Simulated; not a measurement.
## From HSE06 to G0W0: MoS2 (2H monolayer)

Wanted: the fundamental gap of MoS2 (2H monolayer) with a many-body correction, and what it costs.

Program: an electronic-structure code. Level of theory: HSE06, then G0W0 on it, plane waves, PAW. Results are calculated unless marked as measured.

**What was measured.**

- Gap 2.161 ± 0.003 eV: free-particle direct gap at K; magneto-absorption of Rydberg excitons; 4 K; monolayer (exfoliated monolayer encapsulated in hBN, sample 1) (“Revealing exciton masses and dielectric properties of monolayer semiconductors with high magnetic fields”, 2019, pmc:6744484).

- Gap 1.869 eV: optical (excitonic) direct gap at K, PL peak energy, monolayer; micro-photoluminescence, 532 nm excitation; 4.2 K; monolayer (mechanically exfoliated from natural MoS2 onto SiO2/Si) on SiO2/Si (“Temperature induced crossing in the optical bandgap of mono and bilayer MoS2 on SiO2”, 2018, pmc:5876333).

- Gap 2.7 ± 0.01 eV: quasiparticle gap at K, electron density 1.8e12 cm-2; photoluminescence excitation spectroscopy; 80 K; monolayer on SiO2/Si (“Optically discriminating carrier-induced quasiparticle band gap and exciton energy renormalization in monolayer MoS2”, 2017, arxiv:1712.00820).

- Gap 2.4 eV: quasiparticle gap of monolayer from STS; scanning tunnelling spectroscopy; monolayer (CVD-grown on highly oriented pyrolytic graphite, n-type, UHV) on HOPG (“Nanoscale redox mapping at the MoS2-liquid interface”, 2021, pmc:7910562).

- Gap 1.86 eV: optical gap, A exciton peak from PL (not quasiparticle gap); photoluminescence, 532 nm excitation; monolayer (as-grown CVD monolayer) on SiO2/Si (“Ultrafast formation of interlayer hot excitons in atomically thin MoS2/WS2 heterostructures”, 2016, pmc:4992179).

This is a selection; 32 further reports are not listed.

Most raw output is cut from this account.

In doubt: masses and optical values from hybrid runs of this build are listed as unsure (step 3), which bears on the screening that GW takes from such a start.

## (1) The starting structure

The cell holds 3 atoms: 1 Mo and 2 S. Cell: a = 3.185 Å, b = 3.185 Å, c = 29.500 Å, α = 90.0°, β = 90.0°, γ = 120.0°. Vacuum lies along c.

The structure was relaxed with PBE. The runs that relaxed it are not among those shown. The default PAW set here is soft_1. Its files were made with PBE. The Coulomb interaction is cut off across the vacuum.

## (2) The starting point: HSE06

HSE06 mixes in a quarter of exact exchange at short range. Exchange couples all pairs of k points, which makes a full band path dear, so levels are read on the mesh and at chosen points.

This step: DFT, HSE06, plane waves, PAW.

Input file input.yaml:

```yaml
crystal:
  lattice:
    - [3.184743661, 0.0, 0.0]
    - [-1.5923718305, 2.758068915, 0.0]
    - [0.0, 0.0, 29.5]
  atoms:
    - { symbol: Mo, position: [0.3333333333, 0.6666666667, 0.5] }
    - { symbol: S, position: [0.6666666667, 0.3333333333, 0.5529730916] }
    - { symbol: S, position: [0.6666666667, 0.3333333333, 0.4470269084] }
  periodic: [true, true, false]
kpoints:
  mp_grid: { grid: [9, 9, 1] }
  band_path:
    path: [[0.0, 0.0, 0.0], [0.5, 0.0, 0.0], [0.3333333333, 0.3333333333, 0.0]]
    npoints: 1
hamiltonian:
  xc: hse06
  pseudopotentials: { kind: paw, paw: { folder: "./paw" } }
scf:
  occupations: { method: fixed }
  n_extra_bands: 5
  convergence: { dr2_threshold: 1.0e-10 }
output:
  eigenvalues: true
```

Run with:

```console
> dft run input.yaml --threads 3 --pin off --max-ram 92160MiB --backend cuda --events-out ev --progress --plain --runs-dir out --devices 1 --max-vram 13GiB
```

The job ended after 42 s (1 × NVIDIA H100 80GB HBM3 (shared by 6 runs) with 3 threads of AMD EPYC 7R13 (Zen 3), shared host; peak memory 1.5 GiB).

This step gave:

- gap: 2.127 eV
- valence top at: K
- conduction bottom at: K
- least direct gap: 2.127 eV
- cell height: 29.5 Å
- thickness between outer atoms: 3.125 Å
- ionisation potential (top face): 6.385 eV
- electron affinity (top face): 4.258 eV
- exact-exchange fraction: 0.25

The gap is direct, at (0.333, 0.333, 0.000).

## (3) G0W0 on the 9×9×1 mesh

Now the one-shot GW correction: screening in the RPA, then the self-energy of the levels asked for.

This step: G0W0 on HSE06, plane waves, PAW.

input.yaml, the sections that differ from step 2:

```yaml
kpoints:
  mp_grid: { grid: [9, 9, 1] }
scf:
  occupations: { method: fixed }
gw:
  n_empty_bands: 315
  ecut_chi: 66.0
  qp_bands: [v2, c2]
  qp_kpoints: band_edges
  screening: { model: contour_deformation }
# crystal, hamiltonian: as in step 2
# output: removed
```

Elapsed: 97 s, on 1 × NVIDIA H100 80GB HBM3 (shared by 6 runs) with 3 threads; peak memory 2.1 GiB.

Numbers from this step:

| Quantity | Value |
| --- | --- |
| bands summed | 328 |
| plane waves in the screening matrix | 315 |
| q-points in the mesh | 81 |
| G0W0 gap on the mesh | 2.626 eV |
| k of the valence top | 0.3333, 0.3333, 0 |
| k of the conduction bottom | 0.3333, 0.3333, 0 |
| starting gap on the mesh | 2.127 eV |
| Z at the valence top | 0.7524 |
| Z at the conduction bottom | 0.7495 |
| least direct G0W0 gap on the computed points | 2.626 eV |

The gap on the mesh goes from 2.13 eV to 2.63 eV, a correction of +0.50 eV. Between the two edge states, bare exchange in place of the xc potential would open the gap by 4.11 eV, and correlation takes back 3.61 eV.

Limits: finite bands, cutoff and mesh; coarse mesh for a sheet; no spin-orbit coupling. v1 is the top filled band, c1 the lowest empty one. The levels before and after the correction (eV, zero at the valence-band top of each column):

```tsv
	conduction bottom	valence top
HSE06	2.13	0.00
G0W0	2.63	0.00
```

```tsv
	level	occupation	energy (eV)
HSE06	(0.333 0.333 0) v2	2	-2.541
HSE06	(0.333 0.333 0) v1	2	0.000
HSE06	(0.333 0.333 0) c1	0	2.127
HSE06	(0.333 0.333 0) c2	0	3.862
G0W0	(0.333 0.333 0) v2	2	-2.551
G0W0	(0.333 0.333 0) v1	2	0.000
G0W0	(0.333 0.333 0) c1	0	2.626
G0W0	(0.333 0.333 0) c2	0	4.200
```

How the two edges are built up, in eV (the quasiparticle level is the starting level plus Σx plus Σc less Vxc):

```tsv
run	edge	start	Σx	Σc	Vxc	Z	QP
G0W0	valence top	-6.38	-19.06	0.37	-18.90	0.75	-6.17
G0W0	conduction bottom	-4.26	-16.06	-3.24	-20.01	0.75	-3.55
```

For a hybrid start, Vxc holds its share of exact exchange.

## (4) What came out

```
HSE06 gap            : 2.13 eV, direct
G0W0 gap on the mesh : 2.63 eV, from k = (0.333, 0.333, 0.000) to k = (0.333, 0.333, 0.000)
GW settings          : 9×9×1 mesh, 315 empty bands, screening to 66 eV
known limits         : not at the basis limit; coarse mesh for a sheet; no spin-orbit coupling
```

In words: G0W0 changes the gap by +0.50 eV, from 2.13 eV to 2.63 eV on the mesh: the valence edge shifts by +0.21 eV and the conduction edge by +0.71 eV on the run's own scale; in a sheet such absolute shifts are far from their band limit. Z is 0.75 and 0.75 at the edges, as usual for well-defined quasiparticles. The GW step took 97 s, about 2.3 times the 42 s of the HSE06 step. Bands and cutoff are finite, so the gap is not at the basis limit. The miss can reach some tenths of an eV and take either sign; the mesh is an error of its own. Against experiment, by G0W0@HSE06: the direct gap of 2.63 eV lies +0.47 eV from the measured 2.161 ± 0.003 eV (electronic, 4 K, encapsulated, 2019); the direct gap of 2.63 eV lies +0.76 eV from the measured 1.869 eV (exciton, 4.2 K, on SiO2/Si, 2018); the gap of 2.63 eV lies −0.07 eV from the measured 2.7 ± 0.01 eV (electronic, 80 K, on SiO2/Si, 2017); the gap of 2.63 eV lies +0.23 eV from the measured 2.4 eV (electronic, on HOPG, 2021); the direct gap of 2.63 eV lies +0.77 eV from the measured 1.86 eV (exciton, on SiO2/Si, 2016). An exciton line or allowed optical edge lies below the quasiparticle gap by the binding energy; a forbidden edge can push the onset above it. The computed sheet is free-standing; a substrate or cover screens it further and lowers both gap and binding, while the exciton line moves little. The calculation has static nuclei and no excitons; a measured gap holds zero-point and thermal motion, which mostly lowers it. The mesh in the plane is coarse for a sheet; gap and any exciton binding can still move on denser ones. The many-body steps are scalar-relativistic: spin-orbit coupling is not in them.

[Paths, hosts, dates, memory and timing lines, banners, echoed tables and standing remarks are left out of the program output.]

[Logs are printed without paths, hosts, clocks, repeated set-up lines and the standing remarks that a program may print on its own settings, such as how far it seeks lower states.]

[Runs of the session that timed out or met a known fault of the program may be left out.]

[Cells called generated may have been cut or substituted from an entry of the Crystallography Open Database or the Materials Project.]

[Hosts, paths, dates, database ids (printed as entryN), source tags and the programs' standing remarks are cut or masked in the printed files.]
